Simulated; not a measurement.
# The self-interstitial Al_i (6-fold void) in SrAl2S4 (Cccm) at charge +2, part 2 of 2

One charge state (+2) of a self-interstitial in SrAl2S4 (Cccm), run in a cell of 56 host atoms with 1 Al put in.

Plane-wave PAW DFT, PBEsol; relaxation and single points of a defect supercell at fixed charge in a uniform background.

So far: The starting structure; Relaxing the atoms, PBEsol.

### Step 3. Single point on the relaxed structure

Level of this step: plane-wave PAW DFT, PBEsol; single point of a charged defect supercell on the structure relaxed with PBEsol.

Defect states can disperse in a cell of this size, so the energy is taken again at a 2×2×2 shifted mesh, on the relaxed structure. This run also reports how far each state near the gap is spread, and the spin density at the nuclei.

The sampling is now a 2×2×2 shifted mesh.

The input, qp2_M1.point/input.yaml:

```yaml
crystal:
  checkpoint: "../qp2_M1.relax.run"
  host: checkpoint
total_charge: 2
basis:
  ecutwfc: 420
  xc_grid: 2
hamiltonian:
  xc: pbesol
kpoints:
  mp_grid: { grid: [2, 2, 2], shift: [0.5, 0.5, 0.5] }
magnetization:
  spin_polarized: true
  initial_magnetization: 1
  spin_locking: { lock_magnetization: hard }
scf:
  occupations: { method: fermi_dirac, width: 0.01 }
  max_iter: 80
output:
  forces: true
  eigenvalues: true
  charged_corrections:
    epsilon: [5.15, 4.65, 4.64]
    static_epsilon: [9.32, 8.46, 7.92]
    defect_position: [0.110877, 0.110877, 0.889123]
  eigenstates: { localisation: true }
  populations: true
  efg: {}
checkpoint:
  read: "../qp2_M1.relax.run"
  write: "../qp2_M1.point.run"
  compress: false
  write_wavefunctions: false
  write_every: 100000
```

Launch:

```sh
$ dft run input.yaml --threads 4 --pin off --max-ram 7536MiB --backend cpu --events-out ev --progress --plain --runs-dir out
```

Numbers of over 12 decimals in the logs are rounded to 6 here.

What it wrote:

```text
[...]
crystal.checkpoint: the structure is that of <dir>, a `relax` run, at its step 10: its result, under pbesol at a charge of 2 e; 57 atoms read, 0 with a starting moment; crystal.structure_sha256 for this input is
Sr: output.efg is read without spin–orbit coupling, which moves field gradients at and beside such atoms by some per cent and up to a factor of two; PAW files take it under magnetization.noncollinear and magnetization.spin_orbit
[...]
Crystal: 57 atoms, lattice volume = 1277.713 Å³
Basis set: ecut = 420 eV, 24919 PW (Γ), exchange–correlation on 200×162×160 points (8 copies of the dense FFT grid, shifted against one another)
Bands: 218, of which v1, the nominal top of the filled ones, is band 161 counted from 1 (160 counted from 0)
Symmetry: 1 space group operations
[...]
k-points: 4 of 8 (time reversal used)
[...]
Stability of the state it starts from, as read at its close in the collinear treatment: not read negative (Ritz values of 1 − χ₀K, real part plus size of imaginary part, from 1.1 to 1.8, by its mixing steps under no symmetry); [...]
Starting moments: Σ|m| = 1 μB on 57 of 57 sites; this step starts from the density that it was given
[...]
iter 1 solved again at ethr=5.77e-7 eV; its pass at ethr=3.10e-3 eV (dr2=1.85e-3 eV) is discarded
[...]
SCF iter   6: F=-65265.199173 eV  HF=-65265.199173 eV  |F-HF|=2.85e-8  |Δ(HF+E_count)|=   2.54e-7  Δρ=4.10e-7 (↑4.10e-7 ↓4.10e-7)  dr2=2.14e-8  dr2_m=8.62e-11  M=1.000 μB ∫|m|=1.041 μB  ethr=3.12e-11  ⟨swp⟩=8.4  Hψ=7659  notcnv=0
SCF 1 converged in 6 iterations: F = -65265.199173 eV  dr2 = 2.14e-8
[...]
SCF converged after 6 iterations
[...]
Magnetization: 1.0000 μB (161.0000 up, 160.0000 down)
Absolute magnetization: 1.0411 μB (∫|ρ↑−ρ↓|, with the PAW one-centre terms)
[...]
Per-site moments (μB) at R_I (Å): [(0.000442196, 1.245607), (0.00459532, 1.213072), (0.00436036, 1.211327), [... 54 left out ...]
Free energy (F): -65265.199173 eV
[...]
Internal energy: -65265.199173 eV  (E = F + TS)
E sigma→0 (E₀):  -65265.199173 eV
Fermi energy:    6.034147 (↑ 6.880702, ↓ 5.510182) eV
[...]
--- Forces (eV/Å), atoms counted from 1 ---
  atom   1  Sr     0.00132012     0.00445701     0.01076666
  atom   2  Sr     0.00418945    -0.00338420     0.00081062
  atom   3  Sr    -0.00185268    -0.00525871     0.00040262
  [... 23 atoms left out ...]
  atom  27  S      0.04205656    -0.00227789    -0.00525195
  [... 2 atoms left out ...]
  atom  30  S     -0.02827438    -0.01449219    -0.00614134
  [... 3 atoms left out ...]
  atom  34  S      0.02796646    -0.00300472    -0.00440633
  [... 7 atoms left out ...]
  atom  42  S     -0.02319386     0.01384119     0.00669029
  [... 1 atom left out ...]
  atom  44  S     -0.02448983    -0.00638242     0.01045429
  atom  45  S      0.02934729     0.00696040    -0.00238394
  atom  46  S      0.01789604     0.00268130    -0.00405501
  [... 10 atoms left out ...]
  atom  57  Al    -0.00781916    -0.00106409     0.01602715
  max |Σ_I F_I| component: 7.06e-6 eV/Å
--- PAW observables at the nuclei: V_zz in 10²¹ V/m², potentials from the cell's mean, atoms counted from 1 ---
  [... 2 lines on atoms farther from the defect left out ...]
  atom   2  Sr V_zz =    +4.671944   η = 0.2234   by run symmetry: allowed
            electrostatic potential = -5506.488159 V   contact ρ = 400380.914516 e/Å³   contact ρ_s (e/Å³): all electrons -0.012034, valence -0.012345
  atom   3  Sr V_zz =    +4.866523   η = 0.1861   by run symmetry: allowed
[...]
atom  27  S  V_zz =    +5.178098   η = 0.8998   by run symmetry: allowed
[...]
atom  30  S  V_zz =    +5.107186   η = 0.9218   by run symmetry: allowed
[...]
atom  34  S  V_zz =    -4.734511   η = 0.7508   by run symmetry: allowed
[...]
atom  42  S  V_zz =    -4.629238   η = 0.4917   by run symmetry: allowed
[...]
atom  44  S  V_zz =    -4.626417   η = 0.5041   by run symmetry: allowed
[...]
atom  45  S  V_zz =    +4.490561   η = 0.9606   by run symmetry: allowed
[...]
atom  46  S  V_zz =    -4.162716   η = 0.9847   by run symmetry: allowed
[...]
atom  57  Al V_zz =    +1.219794   η = 0.6335   by run symmetry: allowed
[...]
F Makov-Payne    = n/a  (the rows are of the electrons' constant alone; dft place-levels tells what screens the charge)
[...]
--- Band table (eV; the first three rows and the last of 8) ---
[...]
[... further k-points left out ...]
--- Löwdin populations: 57 sites ---
  site symbol       q [e]    m [muB]
     0     Sr      8.3139     0.0017
     1     Sr      8.3122     0.0022
     2     Sr      8.3116     0.0022
  [... 23 atoms left out ...]
    26      S      6.4022     0.0351
  [... 2 atoms left out ...]
    29      S      6.4004     0.0353
  [... 3 atoms left out ...]
    33      S      6.5543     0.0029
  [... 7 atoms left out ...]
    41      S      6.5289     0.0167
  [... 1 atom left out ...]
    43      S      6.5296     0.0153
    44      S      6.4181     0.0524
    45      S      6.4327     0.0516
  [... 10 atoms left out ...]
    56     Al      2.7345     0.6361
  spilling = 0.012131 (of n_electrons = 321.000000)
```

Elapsed: 69 s, on 4 threads of Intel Xeon 6975P-C (Granite Rapids), shared host; peak memory 5.4 GiB.

Under PBEsol at a 2×2×2 shifted mesh the largest force component on this structure is 0.04 eV/Å.

From eigenstates.tsv, first k-point; energies on the run's zero. The participation number counts the atoms that a state is spread over, of 57; bands count from 0.

| spin | band | energy (eV) | occupation | participation | largest share on | share |
| --- | --- | --- | --- | --- | --- | --- |
| down | 154 | 4.242 | 1.00 | 21.4 | S49 | 0.09 |
| down | 155 | 4.304 | 1.00 | 19.9 | S29 | 0.09 |
| down | 156 | 4.348 | 1.00 | 35.9 | S40 | 0.05 |
| down | 157 | 4.437 | 1.00 | 32.8 | S36 | 0.05 |
| down | 158 | 4.470 | 1.00 | 29.9 | S38 | 0.05 |
| down | 159 | 4.583 | 1.00 | 19.7 | S37 | 0.07 |
| down | 160 | 6.397 | 0.00 | 5.1 | Al57 | 0.42 |
| down | 161 | 8.219 | 0.00 | 16.5 | Al57 | 0.14 |
| down | 162 | 8.403 | 0.00 | 18.4 | Al57 | 0.17 |
| down | 163 | 8.592 | 0.00 | 39.8 | Al14 | 0.05 |
| down | 164 | 8.645 | 0.00 | 42.5 | Al9 | 0.05 |
| up | 155 | 4.298 | 1.00 | 19.8 | S29 | 0.09 |
| up | 156 | 4.341 | 1.00 | 35.6 | S40 | 0.05 |
| up | 157 | 4.429 | 1.00 | 32.8 | S36 | 0.05 |
| up | 158 | 4.463 | 1.00 | 29.9 | S49 | 0.05 |
| up | 159 | 4.578 | 1.00 | 19.7 | S37 | 0.07 |
| up | 160 | 5.634 | 1.00 | 5.1 | Al57 | 0.41 |
| up | 161 | 8.113 | 0.00 | 10.6 | Al57 | 0.26 |
| up | 162 | 8.156 | 0.00 | 14.8 | Al57 | 0.17 |
| up | 163 | 8.559 | 0.00 | 36.7 | Al57 | 0.06 |
| up | 164 | 8.617 | 0.00 | 41.8 | Sr7 | 0.05 |
| up | 165 | 8.649 | 0.00 | 44.6 | Al57 | 0.06 |

Under PBEsol at the first k-point of a 2×2×2 shifted mesh, the highest filled state is spin up, spread over 5 of 57 atoms, and the lowest empty one, 0.76 eV above it, is spin down, spread over 5 of 57 atoms.

Valence electrons by atom (Löwdin), nearest atoms first, with the excess over far atoms of the same element, which can also hold differences between inequivalent host sites (the log counts sites from 0):

| atom | distance from the centre (Å) | electrons | excess |
| --- | --- | --- | --- |
| Al57 | 0.72 | 2.734 | 0.294 |
| S45 | 2.76 | 6.418 | -0.135 |
| S46 | 2.77 | 6.433 | -0.120 |
| S27 | 2.92 | 6.402 | -0.151 |
| S30 | 2.93 | 6.400 | -0.153 |
| S42 | 3.12 | 6.529 | -0.024 |
| S44 | 3.15 | 6.530 | -0.023 |
| Sr2 | 3.28 | 8.312 | -0.001 |

The largest moments in the atoms' spheres: Al57 0.22, S45 0.04, S46 0.04, S30 0.03, S27 0.03, S42 0.01 μB.

Contact couplings A = (2/3) μ0 ge μB gN μN ρs / (2S h), for each element's most abundant magnetic isotope:

| atom | isotope | distance from the centre (Å) | contact spin density (e/Å³) | A (MHz) |
| --- | --- | --- | --- | --- |
| Al57 | 27Al | 0.72 | 10.1 | 1750.1 |
| S45 | 33S | 2.76 | 0.595 | 30.3 |
| S46 | 33S | 2.77 | 0.569 | 28.9 |
| Al15 | 27Al | 4.59 | 0.114 | 19.6 |
| Al10 | 27Al | 4.58 | 0.110 | 19.1 |
| S30 | 33S | 2.93 | 0.212 | 10.8 |
| S27 | 33S | 2.92 | 0.207 | 10.5 |
| S42 | 33S | 3.12 | 0.166 | 8.5 |
| S44 | 33S | 3.15 | 0.150 | 7.6 |
| Al24 | 27Al | 4.94 | 0.0346 | 6.0 |

### Step 4. Outcome

| Quantity | Value |
| --- | --- |
| charge | +2 |
| total moment | 1.00 μB, locked in the input |
| energy gained in the first finished relaxation of this state as set up | 2.36 eV, from the start as set up |
| largest displacement from the places given at the start | 0.73 Å |
| neighbours of Al57 | S 2.39, S 2.39, S 2.64, S 2.74, Al 3.12, Al 3.16 Å |
| highest filled state at the first k-point | spin up, spread over 5 of 57 atoms |
| lowest empty state at the first k-point | 0.76 eV above it, spin down, spread over 5 of 57 atoms |
| largest contact hyperfine coupling | 1750 MHz (27Al, Al57) |

At charge +2 the cell relaxes by 2.36 eV from its start (a figure that depends in part on that start) in its first finished relaxation; after the last one (PBEsol) atoms stand up to 0.73 Å from the places given at the start; at the first k-point the highest filled state is spread over 5 of 57 atoms and the lowest empty one lies 0.76 eV above it. The energy fell by 2.356 eV from the randomly displaced start; against the sites as typed, Al57 ends farthest off, by 0.73 Å, once the mean shift is taken out. Al57 ends 0.72 Å from where it was put, so the defect's name tells the start alone. What this leaves open: PBEsol makes the gap too small and tends to spread out bound carriers.

[Logs are printed without paths, hosts, clocks, repeated set-up lines and the standing remarks that a program may print on its own settings, such as how far it seeks lower states.]

[Hosts, paths, dates, database ids (printed as entryN), source tags and the programs' standing remarks are cut or masked in the printed files.]

[A defect's name tells the site on which it was built; relaxed atoms can leave that site.]

[For some hosts the program warned that the k-mesh of the response run may be too coarse for force constants and the static dielectric constant; such warnings are not shown here.]
